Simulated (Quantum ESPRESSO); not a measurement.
# KBr: pressure against volume, fitted and tested on a withheld row

System: KBr, 1 K and 1 Br in the cell, space group Fm-3m. From the study “KBr (Fm-3m): the optical phonon under strain”.

Method: DFT LDA, scalar-relativistic, plane waves, PseudoDojo norm-conserving pseudopotentials (Quantum ESPRESSO 7.5). Settings shared by all rows: cutoff 79 Ry, 8×8×8 k-mesh, fixed occupations, SCF threshold 1.00e-12 Ry. Runs of the series that gave no result are left out: uni-0.01-ph (refused).

Each row is one run; the cell is scaled evenly and the fractional positions agree within 0.0002.

The table, with one value held back (times on 4 MPI ranks of Arm Neoverse N1, shared host):

| volume (Å³/atom) | pressure (GPa) | time |
| --- | --- | --- |
| 30.37 | 1.465 | 14 s |
| 31.339 | ? | 13 s |
| 32.308 | -0.001 | 17 s |
| 33.278 | -0.558 | 20 s |
| 34.247 | -1.023 | 19 s |

What pressure should the row at volume = 31.339 Å³/atom hold? Fit a suitable law to the other rows.

**Law.** The bulk modulus is B = −dP/d ln V, and it changes with volume, so the pressure is fitted as a parabola in u = ln(V/32.308). In symbols, P = c0 + c1 u + c2 u², with pressure in GPa.

**Fit.** Least squares on 4 rows gives c0 = 0.001267, c1 = -20.5139 and c2 = 50.8006.

| volume (Å³/atom) | u | computed | fit | computed − fit |
| --- | --- | --- | --- | --- |
| 30.37 | -0.06186 | 1.465 | 1.4646 | 0.0004 |
| 32.308 | 0 | -0.001 | 0.0013 | -0.0023 |
| 33.278 | 0.029582 | -0.558 | -0.5611 | 0.0031 |
| 34.247 | 0.058284 | -1.023 | -1.0218 | -0.0012 |

At V = 32.308, where u = 0, the slope gives B = −dP/d ln V = 20.5 GPa. The fit crosses zero pressure at u = 6.2e-5, V = 32.31 Å³/atom.

**Prediction.** At volume = 31.339 Å³/atom, u = -0.030452, so the law predicts 0.6731 GPa. The computed value is 0.666 GPa, 0.0071 below the prediction (1.0 % of it). The row lies between fitted rows, so this is an interpolation.

[Hosts, paths, dates, database ids (printed as entryN), source tags and the programs' standing remarks are cut or masked in the printed files.]
